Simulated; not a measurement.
**The vacancy V_Li in LiF (Fm-3m) at charge +1**

Wanted: the geometry of V_Li at charge +1 in LiF (Fm-3m), and the states that it brings. We take a cell of 96 host atoms with 1 Li taken out.

Method: plane-wave PAW DFT, PBEsol; relaxation and single points of a defect supercell at fixed charge in a uniform background.

## (1) The starting structure

The cell holds 95 atoms: 47 Li and 48 F. Cell: a = 8.499 Å, b = 11.332 Å, c = 11.332 Å, α = 60.0°, β = 60.0°, γ = 60.0°. It derives from LiF (space group Fm-3m). Nearest the centre at fractional (0.667, 0.500, 0.500): F54 at 2.00 Å, F46 at 2.00 Å, F52 at 2.00 Å, F76 at 2.00 Å, F78 at 2.00 Å, F84 at 2.00 Å, Li86 at 2.83 Å, Li92 at 2.83 Å. The cell carries charge +1.

The host's dielectric constants go in as inputs: 2.09 for the electrons alone, 9.46 with the ions, from a response run on this crystal (DFPT, PBEsol) at that run's own cell.

The cell's shortest repeat is 8.5 Å.

The run is spin-polarised, with the moment locked to 2 μB.

## (2) Relaxing the atoms, PBEsol

Each atom starts 0.05 Å or so off its site in a random direction: a symmetric start keeps its symmetry, and would miss off-centre moves and Jahn–Teller distortions. Forces are taken at one point at (¼, ¼, ¼). The cell holds 1 electron fewer than the neutral one, with a uniform background that keeps it neutral on the whole. The moment is locked at 2 μB to get this spin state; other moments, where tried, are runs of their own.

A first try with fixed occupations did not converge (100 cycles in all, 2.5 min). This run has a Fermi–Dirac width of 0.01 eV.

File qp1_M2.relax_smeared/input.yaml:

```yaml
crystal:
  lattice:
    - [0.0, 2.00329385, 2.00329385]
    - [2.00329385, 0.0, 2.00329385]
    - [2.00329385, 2.00329385, 0.0]
  atoms:
    - { symbol: Li, position: [0.0, 0.0, 0.0] }
    - { symbol: F, position: [0.5, 0.5, 0.5] }
  supercell: [3, 4, 4]
  defects: [{ vacancy: 84 }]
total_charge: 1
basis:
  ecutwfc: 420
  xc_grid: 2
hamiltonian:
  xc: pbesol
  pseudopotentials: { kind: paw, paw: { folder: soft_1 }, xc_functional: pbe }
kpoints:
  mp_grid: { grid: [1, 1, 1], shift: [0.25, 0.25, 0.25] }
magnetization:
  spin_polarized: true
  initial_magnetization: 2
  spin_locking: { lock_magnetization: hard }
scf:
  occupations: { method: fermi_dirac, width: 0.01 }
  max_iter: 100
output:
  forces: true
  charged_corrections: { epsilon: 2.09, static_epsilon: 9.46 }
relax:
  f_tol: 0.02
  max_steps: 80
  random_displacement: { amplitude: 0.05, seed: 1057 }
checkpoint:
  write: "../qp1_M2.relax_smeared.run"
  compress: false
  write_wavefunctions: true
  write_every: 100000
```

The run is started by

```bash
dft run input.yaml --threads 4 --pin off --max-ram 7536MiB --backend cpu --events-out ev --progress --plain --runs-dir out
```

Numbers of over 12 decimals in the logs are rounded to 6 here.

Output:

```text
[... repeated set-up lines and file paths are left out, and long positions are rounded to six places ...]
Engine: dft, aarch64-unknown-linux-gnu
Pseudopotentials: kind: paw
Pseudopotential: Li, paw, valence charge 3, recommended cutoff 420 eV (normal), soft_1/Li.paw
Pseudopotential: F, paw, valence charge 7, recommended cutoff 420 eV (normal), soft_1/F.paw
Functional definition: PBEsol
  exchange = pbesol_x
  correlation = pbesol_c
Crystal: 95 atoms, lattice volume = 771.801 Å³
Basis set: ecut = 420 eV, 15053 PW (Γ), exchange–correlation on 120×160×160 points (8 copies of the dense FFT grid, shifted against one another)
Bands: 334, of which v1, the nominal top of the filled ones, is band 238 counted from 1 (237 counted from 0)
Symmetry: 1 space group operations
k-points: 1
Non-local potential: Li, projectors of the file, l = 0: 3, l = 1: 2, l = 2: 1
Non-local potential: F, projectors of the file, l = 0: 2, l = 1: 2, l = 2: 1
PAW form: soft (Blöchl's): semilocal exchange-correlation on the pseudo side does not see the compensation charge
PAW frozen core: F, regenerated for the run's functional, and the local potential with it (the file was generated under x = pbe(κ = 0.804, μ = 0.219515), c = pbe(β = 0.066725))
PAW one-centre angular grid: Li, 110 points (default); XC on 64 Gauss nodes
PAW one-centre angular grid: F, 110 points (default); XC on 64 Gauss nodes
Initial density: superposition of atomic densities (chi_scale 0.1, normalization cell, long waves kept (reshape's long-wave potential 0.32 eV rms))
Starting moments: Σ|m| = 2 μB on 95 of 95 sites
Initial wavefunctions: pseudopotential atomic-orbital guess
Functional: x = pbesol(κ = 0.804, μ = 0.123457), c = pbesol(β = 0.046)
SCF iter   1: F=—  HF=-48103.544267 eV  |F-HF|=—  |Δ(HF+E_count)|=         —  Δρ=4.66e-2 (↑2.84e-2 ↓4.66e-2)  dr2=2.87e1  dr2_m=1.91e0  M=2.000 μB ∫|m|=2.082 μB  β_m=0.30  ethr=3.10e-3  ⟨swp⟩=6.0  Hψ=2952  notcnv=0  defer=90
preconditioner: auto → Resta (q_TF=auto, 2.517 Å⁻¹)  ε∞=2.8  [insulator: Δε(μ)=0.070 eV  Ē_g=19.285 eV  σ=0.010 eV  W_gap=0.94  n_scr=206 (ndim 8)  ℏωp=26.1 eV  f_vac=0.000  D(μ)=5.76/eV (n_scr^D=20)  ε∞_Penn≈2.8]
spin=Collinear: Resta preconditioning applied to the charge; magnetization (m = ρ↑ − ρ↓) channel mixes plain (no charge-response kernel on spin).
SCF iter   2: F=—  HF=-48104.341548 eV  |F-HF|=—  |Δ(HF+E_count)|=   7.97e-1  Δρ=4.34e-2 (↑2.11e-2 ↓4.34e-2)  dr2=2.14e1  dr2_m=2.26e0  M=2.000 μB ∫|m|=2.115 μB  β_m=0.36  ethr=3.10e-3  ⟨swp⟩=2.0  Hψ=808  notcnv=0  defer=174
SCF iter   3: F=—  HF=-48105.458564 eV  |F-HF|=—  |Δ(HF+E_count)|=    1.12e0  Δρ=3.45e-2 (↑1.65e-2 ↓3.45e-2)  dr2=1.37e1  dr2_m=1.38e0  M=2.000 μB ∫|m|=2.119 μB  β_m=0.36  ethr=3.10e-3  ⟨swp⟩=2.0  Hψ=1168  notcnv=0  defer=176
SCF iter   4: F=—  HF=-48106.010010 eV  |F-HF|=—  |Δ(HF+E_count)|=   5.51e-1  Δρ=2.63e-2 (↑7.25e-3 ↓2.63e-2)  dr2=6.55e0  dr2_m=9.61e-1  M=2.000 μB ∫|m|=2.201 μB  β_m=0.40  ethr=2.88e-3  ⟨swp⟩=2.5  Hψ=650  notcnv=0  defer=176
SCF iter   5: F=—  HF=-48105.456217 eV  |F-HF|=—  |Δ(HF+E_count)|=   5.54e-1  Δρ=2.01e-2 (↑5.63e-3 ↓2.01e-2)  dr2=4.31e0  dr2_m=5.97e-1  M=2.000 μB ∫|m|=2.131 μB  β_m=0.40  ethr=1.38e-3  ⟨swp⟩=2.5  Hψ=842  notcnv=0  defer=176
SCF iter   6: F=—  HF=-48105.589429 eV  |F-HF|=—  |Δ(HF+E_count)|=   1.33e-1  Δρ=2.23e-2 (↑3.46e-3 ↓2.23e-2)  dr2=4.75e0  dr2_m=7.61e-1  M=2.000 μB ∫|m|=2.166 μB  β_m=0.30  ethr=9.06e-4  ⟨swp⟩=2.0  Hψ=838  notcnv=0  defer=176
SCF iter   7: F=—  HF=-48105.396522 eV  |F-HF|=—  |Δ(HF+E_count)|=   1.93e-1  Δρ=1.45e-2 (↑2.38e-3 ↓1.45e-2)  dr2=2.12e0  dr2_m=3.56e-1  M=2.000 μB ∫|m|=2.159 μB  β_m=0.49  ethr=9.06e-4  ⟨swp⟩=2.0  Hψ=506  notcnv=0  defer=176
SCF iter   8: F=—  HF=-48105.502522 eV  |F-HF|=—  |Δ(HF+E_count)|=   1.06e-1  Δρ=2.07e-2 (↑2.29e-3 ↓2.07e-2)  dr2=4.14e0  dr2_m=6.89e-1  M=2.000 μB ∫|m|=2.172 μB  β_m=0.35  ethr=4.45e-4  ⟨swp⟩=3.0  Hψ=515  notcnv=0  defer=176
SCF iter   9: F=—  HF=-48105.359875 eV  |F-HF|=—  |Δ(HF+E_count)|=   1.43e-1  Δρ=9.70e-3 (↑1.42e-3 ↓9.70e-3)  dr2=8.51e-1  dr2_m=1.62e-1  M=2.000 μB ∫|m|=2.135 μB  β_m=0.29  ethr=4.45e-4  ⟨swp⟩=2.0  Hψ=645  notcnv=0  defer=176
SCF iter  10: F=—  HF=-48105.351633 eV  |F-HF|=—  |Δ(HF+E_count)|=   8.24e-3  Δρ=1.06e-2 (↑1.06e-3 ↓1.06e-2)  dr2=1.01e0  dr2_m=1.86e-1  M=2.000 μB ∫|m|=2.140 μB  β_m=0.22  ethr=1.79e-4  ⟨swp⟩=2.0  Hψ=500  notcnv=0  defer=176
SCF iter  11: F=—  HF=-48105.325491 eV  |F-HF|=—  |Δ(HF+E_count)|=   2.61e-2  Δρ=5.54e-3 (↑8.55e-4 ↓5.54e-3)  dr2=2.76e-1  dr2_m=4.97e-2  M=2.000 μB ∫|m|=2.128 μB  β_m=0.23  ethr=1.79e-4  ⟨swp⟩=1.0  Hψ=492  notcnv=0  defer=176
SCF iter  12: F=—  HF=-48105.324846 eV  |F-HF|=—  |Δ(HF+E_count)|=   6.45e-4  Δρ=6.80e-3 (↑5.52e-4 ↓6.80e-3)  dr2=3.75e-1  dr2_m=8.05e-2  M=2.000 μB ∫|m|=2.128 μB  β_m=0.18  ethr=5.79e-5  ⟨swp⟩=2.0  Hψ=504  notcnv=0  defer=176
SCF iter  13: F=—  HF=-48105.317729 eV  |F-HF|=—  |Δ(HF+E_count)|=   7.12e-3  Δρ=2.32e-3 (↑4.56e-4 ↓2.32e-3)  dr2=4.14e-2  dr2_m=9.31e-3  M=2.000 μB ∫|m|=2.123 μB  β_m=0.21  ethr=5.79e-5  ⟨swp⟩=1.0  Hψ=492  notcnv=0  defer=176
SCF iter  14: F=—  HF=-48105.320818 eV  |F-HF|=—  |Δ(HF+E_count)|=   3.09e-3  Δρ=4.66e-3 (↑3.32e-4 ↓4.66e-3)  dr2=1.89e-1  dr2_m=3.88e-2  M=2.000 μB ∫|m|=2.128 μB  β_m=0.15  ethr=8.70e-6  ⟨swp⟩=2.0  Hψ=504  notcnv=0  defer=176  recentre
SCF iter  15: F=—  HF=-48105.319450 eV  |F-HF|=—  |Δ(HF+E_count)|=   1.37e-3  Δρ=3.36e-3 (↑3.65e-4 ↓3.36e-3)  dr2=9.68e-2  dr2_m=1.92e-2  M=2.000 μB ∫|m|=2.126 μB  β_m=0.10  ethr=8.70e-6  ⟨swp⟩=2.0  Hψ=502  notcnv=0  defer=176
SCF iter  16: F=—  HF=-48105.318208 eV  |F-HF|=—  |Δ(HF+E_count)|=   1.24e-3  Δρ=1.20e-3 (↑2.77e-4 ↓1.20e-3)  dr2=1.19e-2  dr2_m=2.53e-3  M=2.000 μB ∫|m|=2.125 μB  β_m=0.29  ethr=8.70e-6  ⟨swp⟩=1.0  Hψ=492  notcnv=0  defer=176
SCF iter  17: F=—  HF=-48105.320503 eV  |F-HF|=—  |Δ(HF+E_count)|=   2.30e-3  Δρ=4.13e-3 (↑1.60e-4 ↓4.13e-3)  dr2=1.36e-1  dr2_m=2.97e-2  M=2.000 μB ∫|m|=2.126 μB  β_m=0.17  ethr=2.50e-6  ⟨swp⟩=2.0  Hψ=494  notcnv=0  defer=176  recentre
SCF iter  18: F=—  HF=-48105.318458 eV  |F-HF|=—  |Δ(HF+E_count)|=   2.05e-3  Δρ=1.03e-3 (↑1.38e-4 ↓1.03e-3)  dr2=9.41e-3  dr2_m=1.75e-3  M=2.000 μB ∫|m|=2.125 μB  β_m=0.14  ethr=2.50e-6  ⟨swp⟩=1.5  Hψ=632  notcnv=0  defer=176
SCF iter  19: F=—  HF=-48105.319801 eV  |F-HF|=—  |Δ(HF+E_count)|=   1.34e-3  Δρ=2.55e-4 (↑9.74e-5 ↓2.55e-4)  dr2=5.71e-4  dr2_m=1.13e-4  M=2.000 μB ∫|m|=2.125 μB  β_m=0.14  ethr=1.98e-6  ⟨swp⟩=1.0  Hψ=580  notcnv=0  defer=176
[...]
SCF iter  18: F=—  HF=-48106.005475 eV  |F-HF|=—  |Δ(HF+E_count)|=   1.89e-8  Δρ=5.45e-6 (↑9.76e-7 ↓5.45e-6)  dr2=3.28e-7  dr2_m=4.78e-8  M=2.000 μB ∫|m|=2.134 μB  β_m=0.33  ethr=6.54e-11  ⟨swp⟩=2.0  Hψ=679  notcnv=0  defer=170
iter 19 did not close the SCF: its close was put off for a magnetic moment that had not settled (scf_convergence_deferred on its scf_iter line)
SCF iter  19: F=-48106.005475 eV  HF=-48106.005475 eV  |F-HF|=4.99e-8  |Δ(HF+E_count)|=   1.80e-8  Δρ=2.51e-6 (↑8.72e-7 ↓2.51e-6)  dr2=7.15e-8  dr2_m=1.27e-8  M=2.000 μB ∫|m|=2.134 μB  β_m=0.34  ethr=2.10e-11  ⟨swp⟩=1.5  Hψ=1220  notcnv=0
iter 20 did not close the SCF: its close was put off for a magnetic moment that had not settled (scf_convergence_deferred on its scf_iter line)
SCF iter  20: F=-48106.005475 eV  HF=-48106.005475 eV  |F-HF|=2.66e-8  |Δ(HF+E_count)|=   1.51e-9  Δρ=1.29e-6 (↑7.35e-7 ↓1.29e-6)  dr2=3.85e-8  dr2_m=3.74e-9  M=2.000 μB ∫|m|=2.134 μB  β_m=0.63  ethr=1.50e-11  ⟨swp⟩=1.0  Hψ=1168  notcnv=0
iter 21 did not close the SCF: its close was put off for a magnetic moment that had not settled (scf_convergence_deferred on its scf_iter line)
SCF iter  21: F=-48106.005475 eV  HF=-48106.005475 eV  |F-HF|=4.59e-8  |Δ(HF+E_count)|=   1.16e-9  Δρ=2.88e-6 (↑3.84e-7 ↓2.88e-6)  dr2=5.68e-8  dr2_m=1.39e-8  M=2.000 μB ∫|m|=2.134 μB  β_m=0.47  ethr=8.08e-12  ⟨swp⟩=1.0  Hψ=1233  notcnv=0
iter 22 did not close the SCF: its close was put off for a magnetic moment that had not settled (scf_convergence_deferred on its scf_iter line)
SCF iter  22: F=-48106.005475 eV  HF=-48106.005475 eV  |F-HF|=3.01e-8  |Δ(HF+E_count)|=   1.76e-9  Δρ=1.81e-6 (↑2.52e-7 ↓1.81e-6)  dr2=3.51e-8  dr2_m=5.45e-9  M=2.000 μB ∫|m|=2.134 μB  β_m=0.36  ethr=8.08e-12  ⟨swp⟩=1.0  Hψ=1340  notcnv=0
iter 23 did not close the SCF: its close was put off for a magnetic moment that had not settled (scf_convergence_deferred on its scf_iter line)
SCF iter  23: F=-48106.005475 eV  HF=-48106.005475 eV  |F-HF|=2.90e-8  |Δ(HF+E_count)|=  4.37e-10  Δρ=1.61e-6 (↑2.36e-7 ↓1.61e-6)  dr2=3.30e-8  dr2_m=4.04e-9  M=2.000 μB ∫|m|=2.134 μB  β_m=0.27  ethr=7.38e-12  ⟨swp⟩=1.0  Hψ=1168  notcnv=0
iter 24 did not close the SCF: its close was put off for a magnetic moment that had not settled (scf_convergence_deferred on its scf_iter line)
SCF iter  24: F=-48106.005475 eV  HF=-48106.005475 eV  |F-HF|=3.82e-9  |Δ(HF+E_count)|=   1.47e-9  Δρ=6.33e-7 (↑1.81e-7 ↓6.33e-7)  dr2=4.91e-9  dr2_m=7.50e-10  M=2.000 μB ∫|m|=2.134 μB  β_m=0.33  ethr=6.92e-12  ⟨swp⟩=1.0  Hψ=1168  notcnv=0
SCF iter  25: F=-48106.005475 eV  HF=-48106.005475 eV  |F-HF|=2.01e-9  |Δ(HF+E_count)|=  2.91e-10  Δρ=5.48e-7 (↑1.33e-7 ↓5.48e-7)  dr2=2.72e-9  dr2_m=5.62e-10  M=2.000 μB ∫|m|=2.134 μB  ethr=1.03e-12  ⟨swp⟩=1.0  Hψ=1168  notcnv=0
SCF 5 converged in 25 iterations: F = -48106.005475 eV  dr2 = 2.72e-9
relax step   5: F+E_penalty+E_count = -48106.00547501 eV  Δ(F+E_penalty+E_count) = -4.728e-4 eV  max|allowed force component| = 8.460e-3 eV/Å  Δτ_max = 0.0050 Å  (25 SCF iters, accepted)
NSCF: frozen V_eff on 1 k-points
the band table was solved once a step of the walk had ended and its energy, with any forces and stress, was formed, with the checks that follow a solve (2725 applications of the Hamiltonian). They found nothing against the state; [...]
SCF converged after 25 iterations
Stability checked in part: among states of this total moment the steps that led to this state did not find it unstable. No probe was made; neither looks for a lower state of another moment (fixed_total_moment; see scf.lower_state_search)
Magnetization: 2.0000 μB (239.0000 up, 237.0000 down)
Absolute magnetization: 2.1336 μB (∫|ρ↑−ρ↓|, with the PAW one-centre terms)
Spin contamination: 0.0008 ħ² per cell (⟨S²⟩ above its minimum at these occupations)
Per-site moments (μB) at R_I (Å): [(-4.4509221317010274e-5, 0.822238), (0.019951, 0.814197), (-1.5660117410531505e-5, 0.821607), [... 92 left out ...]
Free energy (F): -48106.005475 eV
Harris-Foulkes:  -48106.005475 eV  (|F-HF|=2.01e-9)
Internal energy: -48105.984794 eV  (E = F + TS)
E sigma→0 (E₀):  -48105.995135 eV
Entropy (-TS):   -0.020681 eV (-0.218 meV/atom)
Fermi energy:    0.856887 (↑ 5.452082, ↓ 0.856885) eV
--- Per-component energies (eV) ---
  E_band       = -5578.218099
  E_kinetic    = 10309.705625
  E_local      = -31190.689575  (includes V_loc(G=0)·N_el)
  E_nonlocal   = 3289.547709
  E_hartree    = 10785.991968
  E_xc         = -4097.012168
  E_vxc        = -5292.180152  (∫ρ·V_xc dr)
  E_paw        = -10575.562549  (= ΣΔE_a)
  E_vpaw       = -4266.632179  (= ΣTr[D̂ρ^β])
  E_aug_tail   = 0.046760  (compensation charges beyond the density's cutoff)
  E_ewald      = -26630.049812
  E_core_change = 2.037248  (= ΣΔE_core)
  E_smearing   = -0.020681  (= −TS)
  E_closure    = 0.000000  (closes the sum)
  E_deformation_potential = 15.570403  (in the stress; not in F)
  Σ components = -48106.005475   (vs F -48106.005475, Δ=0.00e0)
--- Forces (eV/Å), atoms counted from 1 ---
  atom   1  Li     0.00017542     0.00473128     0.00666194
  atom   2  F      0.00076299     0.00204883     0.00114993
  [... 10 atoms left out ...]
  atom  13  Li     0.00149095     0.00082531    -0.00196062
  [... 32 atoms left out ...]
  atom  46  F     -0.00111103    -0.00073816     0.00235288
  [... 5 atoms left out ...]
  atom  52  F     -0.00125709     0.00122035     0.00099630
  atom  53  Li    -0.00303979     0.00101436    -0.00046042
  atom  54  F     -0.00153328     0.00129767     0.00147400
  [... 21 atoms left out ...]
  atom  76  F      0.00351851    -0.00020443     0.00021573
  atom  77  Li     0.00036607     0.00157676     0.00167789
  atom  78  F      0.00157381    -0.00094542     0.00196599
  [... 4 atoms left out ...]
  atom  83  Li     0.00132646     0.00254339     0.00251156
  atom  84  F      0.00159884     0.00100039    -0.00145800
  [... 11 atoms left out ...]
  max |Σ_I F_I| component: 4.25e-6 eV/Å
--- Charged-cell corrections in eV (Makov–Payne, q = +1.000 e, ε = 9.460) ---
  F (periodic)     = -48106.005475  (uncorrected; the corrections below are reported, never added to it)
  E_corr1          = +0.236387  (monopole, q²α_M/2εL)
  F Makov-Payne    = -48105.769088  (F + E_corr1; no measured alignment; for a localised charge, not one spread in a band: unchecked)
  no potential alignment in this run, which stands beside a crystal: run the host's input off dft write-host-input, and read the two finished runs by dft place-levels (neither reads a slab, a wire or a sheet, whose cell leaves a vacuum)
--- Band table (eV) ---
  k-point 0 ↑: bands = ["-39.2595", "-39.2418", "-39.2337", "-39.2334", [... 326 left out ...] "18.6561", "18.8054", "18.8366", "18.8635"]
  k-point 0 ↓: bands = ["-39.2601", "-39.2424", "-39.2343", "-39.2339", [... 326 left out ...] "18.6566", "18.8104", "18.8406", "18.8667"]
--- Relaxed structure (5 steps of the walk, 5 accepted, 0 SCFs on fresh bases) ---
  F+E_penalty+E_count = -48106.00547501 eV   max|allowed force component| = 8.460e-3 eV/Å
  atoms:
    - { symbol: Li, position: [0.000452, 6.890897781573478e-5, 6.568222632180628e-5] }
    - { symbol: F, position: [0.166974, 0.124267, 0.124173] }
    [... 10 atoms left out ...]
    - { symbol: Li, position: [-0.008043, 0.255542, 0.499099] }
    [... 32 atoms left out ...]
    - { symbol: F, position: [0.491142, 0.368951, 0.631042] }
    [... 5 atoms left out ...]
    - { symbol: F, position: [0.491161, 0.631067, 0.368886] }
    - { symbol: Li, position: [0.337532, 0.500181, 0.500055] }
    - { symbol: F, position: [0.491220, 0.631840, 0.631728] }
    [... 21 atoms left out ...]
    - { symbol: F, position: [0.841241, 0.368042, 0.367958] }
    - { symbol: Li, position: [0.666101, 0.254765, 0.499551] }
    - { symbol: F, position: [0.841261, 0.368784, 0.630856] }
    [... 4 atoms left out ...]
    - { symbol: Li, position: [0.666109, 0.499605, 0.254629] }
    - { symbol: F, position: [0.841290, 0.630939, 0.368684] }
    [... 11 atoms left out ...]
```

Wall time 4.5 min (4 threads of Arm Neoverse V2, shared host); peak memory 3 GiB; 18 min of CPU time.

Step by step:

```
step  energy less that of the first step (eV)  largest force component (eV/Å)
   1                                   0.0000                          0.6016
   2                                  -0.3750                          0.3064
   3                                  -0.6809                          0.0466
   4                                  -0.6852                          0.0211
   5                                  -0.6856                          0.0085
```

The atoms that moved most (Å, from the sites as typed, ahead of the random displacement, the mean shift of all atoms taken out):

```
atom      dx      dy      dz  length
 F76  -0.111  -0.005  -0.005   0.111
 F54   0.110   0.005   0.005   0.110
 F46   0.001  -0.001  -0.099   0.099
 F52   0.001  -0.098  -0.002   0.099
 F84  -0.002   0.001   0.098   0.098
 F78  -0.001   0.098   0.001   0.098
Li79   0.000  -0.050   0.050   0.071
Li90   0.000   0.050  -0.050   0.071
```

The largest force component ends at 0.0085 eV/Å, within the tolerance of 0.02 eV/Å. The energy fell by 0.69 eV, counted from the randomly displaced start.

Neighbours of the ideal centre at the end:

```
atom  distance (Å)
 F78         2.098
 F84         2.099
 F46         2.105
 F52         2.105
 F54         2.112
 F76         2.116
Li79         2.761
Li90         2.762
Li13         2.768
Li19         2.768
Li55         2.770
Li61         2.770
Li86         2.778
Li92         2.778
Li77         2.784
Li83         2.785
```

(Continued in part 2 of 2.)

[Logs are printed without paths, hosts, clocks, repeated set-up lines and the standing remarks that a program may print on its own settings, such as how far it seeks lower states.]

[Hosts, paths, dates, database ids (printed as entryN), source tags and the programs' standing remarks are cut or masked in the printed files.]

[A defect's name tells the site on which it was built; relaxed atoms can leave that site.]

[For some hosts the program warned that the k-mesh of the response run may be too coarse for force constants and the static dielectric constant; such warnings are not shown here.]
